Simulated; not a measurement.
# C_O in ScOF (P2_1/c), charge −2, part 2 of 2

How does the lattice of ScOF (P2_1/c) respond to C_O at charge −2, and which states lie at the filling edge? The model is a cell of 48 host atoms with 1 O taken out and 1 C put in.

Plane-wave PAW DFT, r2SCAN; relaxation and single points of a defect supercell at fixed charge in a uniform background.

So far: Starting point; Relaxation, r2SCAN.

## (3) Single point

Level of this step: plane-wave PAW DFT, r2SCAN; single point of a charged defect supercell on the structure relaxed with r2SCAN.

This run also reports how far each state near the gap is spread.

Input file qm2.point/input.yaml:

```yaml
crystal:
  checkpoint: "../qm2.relax.run"
  host: checkpoint
total_charge: -2
basis:
  ecutwfc: 500
  xc_grid: 2
hamiltonian:
  xc: r2scan
kpoints:
  mp_grid: { grid: [1, 1, 1] }
scf:
  occupations: { method: fermi_dirac, width: 0.01 }
  max_iter: 100
output:
  forces: true
  eigenvalues: true
  charged_corrections:
    epsilon: [[3.33, 0.0, -0.09], [0.0, 4.06, 0.0], [-0.09, 0.0, 3.96]]
    static_epsilon: [[9.5, 0.0, -0.75], [0.0, 16.21, 0.0], [-0.75, 0.0, 15.08]]
    defect_position: [0.632932, 0.528129, 0.648904]
  eigenstates: { localisation: true }
  populations: true
checkpoint:
  read: "../qm2.relax.run"
  write: "../qm2.point.run"
  compress: false
  write_wavefunctions: false
  write_every: 100000
```

Started as:

```bash
dft run input.yaml --threads 4 --pin off --max-ram 6594MiB --backend cpu --events-out ev --progress --plain --runs-dir out
```

Numbers of over 12 decimals in the logs are rounded to 6 here.

Log:

```text
[...]
crystal.checkpoint: the structure is that of <dir>, a `relax` run, at its step 6: its result, under r2scan at a charge of -2 e; 48 atoms read, 0 with a starting moment; crystal.structure_sha256 for this input is
[...]
Crystal: 48 atoms, lattice volume = 548.882 Å³
Basis set: ecut = 500 eV, 13947 PW (Γ), exchange–correlation on 144×128×144 points (8 copies of the dense FFT grid, shifted against one another)
Bands: 240, of which v1, the nominal top of the filled ones, is band 192 counted from 1 (191 counted from 0)
Symmetry: 1 space group operations
[...]
k-points: 1
[...]
Stability of the state it starts from, as read at its close in the unpolarized treatment: not read negative (Ritz values of 1 − χ₀K, real part plus size of imaginary part, from 0.99 to 1.4, by its mixing steps under no symmetry)
[...]
SCF iter   2: F=-56067.304378 eV  HF=-56067.304378 eV  |F-HF|=9.53e-10  |Δ(HF+E_count)|=   1.65e-9  Δρ=6.28e-7  dr2=2.45e-9  dr2_τ=1.45e-10  ethr=1.45e-12  ⟨swp⟩=2.0  Hψ=435  notcnv=0
SCF 1 converged in 2 iterations: F = -56067.304378 eV  dr2 = 2.45e-9
[...]
SCF converged after 2 iterations
Free energy (F): -56067.304378 eV
[...]
Internal energy: -56067.304378 eV  (E = F + TS)
E sigma→0 (E₀):  -56067.304378 eV
Fermi energy:    10.851704 eV
[...]
--- Forces (eV/Å), atoms counted from 1 ---
  atom   1  Sc     0.00152807    -0.00621478    -0.00371199
  atom   2  Sc     0.00122948     0.00097184     0.00209460
  [... 4 atoms left out ...]
  atom   7  Sc     0.00203260     0.00035726    -0.00702023
  [... 4 atoms left out ...]
  atom  12  Sc     0.00093992    -0.00239657     0.00416956
  [... 3 atoms left out ...]
  atom  16  Sc    -0.00079630    -0.00184348    -0.00272916
  atom  17  O     -0.00167617     0.00400882     0.00471828
  [... 2 atoms left out ...]
  atom  20  O      0.00209267    -0.00150175    -0.00293518
  atom  21  O     -0.00226002    -0.00108852     0.00158839
  [... 1 atom left out ...]
  atom  23  O      0.00184151     0.00067633     0.00101535
  [... 8 atoms left out ...]
  atom  32  C      0.00900531     0.01025199     0.00307299
  [... 10 atoms left out ...]
  atom  43  F     -0.00376261    -0.00357728    -0.00157123
  [... 5 atoms left out ...]
  max |Σ_I F_I| component: 1.19e-3 eV/Å
[...]
F Makov-Payne    = n/a  (the rows are of the electrons' constant alone; dft place-levels tells what screens the charge)
[...]
--- Band table (eV) ---
[...]
--- Löwdin populations: 48 sites ---
  site symbol       q [e]
     0     Sc      9.8797
     1     Sc      9.7228
  [... 4 atoms left out ...]
     6     Sc      9.8632
  [... 4 atoms left out ...]
    11     Sc      9.8640
  [... 3 atoms left out ...]
    15     Sc      9.8821
    16      O      6.7392
  [... 2 atoms left out ...]
    19      O      6.7343
    20      O      6.7419
  [... 1 atom left out ...]
    22      O      6.7291
  [... 8 atoms left out ...]
    31      C      4.9055
  [... 10 atoms left out ...]
    42      F      7.5190
  [... 5 atoms left out ...]
  spilling = 0.002761 (of n_electrons = 384.000000)
```

Wall time 4.3 s (4 threads of Arm Neoverse V2, shared host); peak memory 0.96 GiB; 15 s of CPU time.

States next to the filling edge at the first k-point, on the run's own zero (eigenstates.tsv). The participation number counts the atoms that a state is spread over, of 48; bands count from 0.

```
spin  band  energy (eV)  occupation  participation  largest share on  share
both   186        6.886        2.00           15.4               O18   0.13
both   187        6.917        2.00           12.8               O19   0.16
both   188        7.040        2.00           14.9               O28   0.10
both   189        9.267        2.00            3.4               C32   0.51
both   190        9.352        2.00            3.4               C32   0.52
both   191        9.473        2.00            3.5               C32   0.50
both   192       12.231        0.00           14.7              Sc15   0.15
both   193       12.281        0.00           16.9              Sc15   0.13
both   194       12.353        0.00           15.1              Sc13   0.13
both   195       12.425        0.00           14.3              Sc11   0.14
both   196       12.521        0.00           16.1              Sc11   0.12
```

Under r2SCAN at the zone centre alone, the highest filled state is spread over 4 of 48 atoms, and the lowest empty one, 2.76 eV above it, is spread over 15 of 48 atoms.

Valence electrons by atom (Löwdin), nearest atoms first, with the excess over far atoms of the same element, which can also hold differences between inequivalent host sites (the log counts sites from 0):

```
atom  distance from the centre (Å)  electrons  excess
 C32                          0.03      4.906       -
Sc16                          2.02      9.882   0.154
Sc12                          2.02      9.864   0.136
 Sc1                          2.04      9.880   0.152
 Sc7                          2.08      9.863   0.135
 F43                          2.68      7.519  -0.016
 O23                          2.68      6.729  -0.028
 O20                          2.68      6.734  -0.023
```

From the caveats of place-levels on the r2SCAN run of this state at the zone centre alone, each cut to its opening words:

- charge −2: how wide its charge is, is not read beside other atoms or cores, and a band state would take no correction
- charge −2: its only k-point is the zone centre, where a defect's energies can be off by tenths of an eV or more
- charge −2: its alignment with the host at atomic sites is doubtful: the mean over the far sites moves by +0.0674 eV from their farther parts to their nearer, more than [...]
- charge −2: its displacements don't fall off away from the defect: farther atoms stand 0.021 Å off the host's places

## (4) Summary of results

| Property | Result |
| --- | --- |
| charge | −2 |
| total moment | none, the run has no spin polarisation |
| energy gained in the first finished relaxation of this state as set up | 2.79 eV, from the randomly displaced start |
| largest displacement from the ideal sites | 0.15 Å |
| neighbours of C32 | Sc 2.02, Sc 2.03, Sc 2.05, Sc 2.06, O 2.67, F 2.69, O 2.70, O 2.71, O 2.74 Å |
| correction by place-levels, image charge and alignment (r2SCAN) | 0.61 eV |
| move of C32 off its site | 0.03 Å |
| highest filled state at the first k-point | spread over 4 of 48 atoms |
| lowest empty state at the first k-point | 2.76 eV above it, spread over 15 of 48 atoms |

In words: At charge −2 the cell relaxes by 2.79 eV from its start (a figure that depends in part on that start) in its first finished relaxation; after the last one (r2SCAN) atoms stand up to 0.15 Å from the ideal sites; at the first k-point the highest filled state is spread over 4 of 48 atoms and the lowest empty one lies 2.76 eV above it. place-levels (r2SCAN) holds charge −2 at 0 μB, and puts (−1/−2) at 3.25 eV above the valence top, with a gap of 5.17 eV. The energy fell by 2.790 eV from the randomly displaced start; against the sites as typed, F43 ends farthest off, by 0.15 Å, once the mean shift is taken out. Limits: sampling at the zone centre alone can move energies of charged and open-shell states by tenths of an eV or more in cells of this size; the images are only 8.4 Å apart; r2SCAN makes the gap too small and tends to spread out bound carriers.

[Logs are printed without paths, hosts, clocks, repeated set-up lines and the standing remarks that a program may print on its own settings, such as how far it seeks lower states.]

[Hosts, paths, dates, database ids (printed as entryN), source tags and the programs' standing remarks are cut or masked in the printed files.]

[A defect's name tells the site on which it was built; relaxed atoms can leave that site.]

[For some hosts the program warned that the k-mesh of the response run may be too coarse for force constants and the static dielectric constant; such warnings are not shown here.]
